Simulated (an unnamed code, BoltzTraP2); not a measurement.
## SnSe: gap and masses at several levels of theory: cost of one run

unnamed code; DFT PBE, spin-orbit coupling, plane waves, PAW. The cell holds 8 atoms.

The database entry behind the starting cell differs from later determinations by our own check (an axis about 0.9 % long against later determinations), so it need not match the best structure at ambient conditions.

input.yaml

```yaml
crystal:
  lattice:
    - [11.42, 0.0, 0.0]
    - [0.0, 4.19, 0.0]
    - [0.0, 0.0, 4.46]
  atoms:
    - { symbol: Sn, position: [0.1177873131, 0.25, 0.1081147468] }
    - { symbol: Sn, position: [0.3822126869, 0.75, 0.6081147468] }
    - { symbol: Sn, position: [0.6177873131, 0.25, 0.3918852532] }
    - { symbol: Sn, position: [0.8822126869, 0.75, 0.8918852532] }
    - { symbol: Se, position: [0.3571540026, 0.25, 0.0209364519] }
    - { symbol: Se, position: [0.1428459974, 0.75, 0.5209364519] }
    - { symbol: Se, position: [0.8571540026, 0.25, 0.4790635481] }
    - { symbol: Se, position: [0.6428459974, 0.75, 0.9790635481] }
kpoints:
  mp_grid: { grid: [4, 6, 6] }
hamiltonian:
  xc: pbe
  pseudopotentials: { kind: paw_fr }
scf:
  occupations: { method: gaussian, width: 0.01 }
output:
  forces: true
  stress: true
  eigenvalues: true
  populations: true
magnetization:
  noncollinear: true
  spin_orbit: true
```

Run with:

```
$ dft run input.yaml --threads 4 --pin off --max-ram 16384MiB --backend cpu --events-out ev --progress --plain --runs-dir out
```

The cutoff in use is 420 eV. For reference, a run of the same kind (8 atoms, 48 k-points, 72 bands and 4,163 plane waves; 6 SCF cycles) took 12 s and 0.98 GiB on the same hardware.

What time and memory should one allow on 4 threads of Arm Neoverse V2, shared host?

A cutoff of 420 eV is a sphere of radius 10.5 Å⁻¹, so a cell of 213 Å³ holds about V·G³/6π² = 4,171 plane waves. Symmetry cuts the 4×6×6 mesh from 144 to 48 points. The run has 48 k-points, 144 bands, 4,163 plane waves and two-component spinors. Taking the work of a cycle as k-points × spins × bands × plane waves, that is 4 times the reference, or 48 s at the reference's 6 cycles. The run needed 8 SCF cycles, which makes it about 64 s. One copy of the wavefunctions takes 0.86 GiB at 16 bytes a coefficient, against 0.21 GiB in the reference; grids, projectors and work arrays come on top. Measured: about 1.8 min, with a peak of 3.2 GiB. The run took longer than the estimate, which leaves out the steps that grow as the square of the band count.

[Launcher and loader lines and one remark on files are left out of these logs.]

[Logs are printed without paths, hosts, clocks, repeated set-up lines and the standing remarks that a program may print on its own settings, such as how far it seeks lower states.]

[Hosts, paths, dates, database ids (printed as entryN), source tags and the programs' standing remarks are cut or masked in the printed files.]
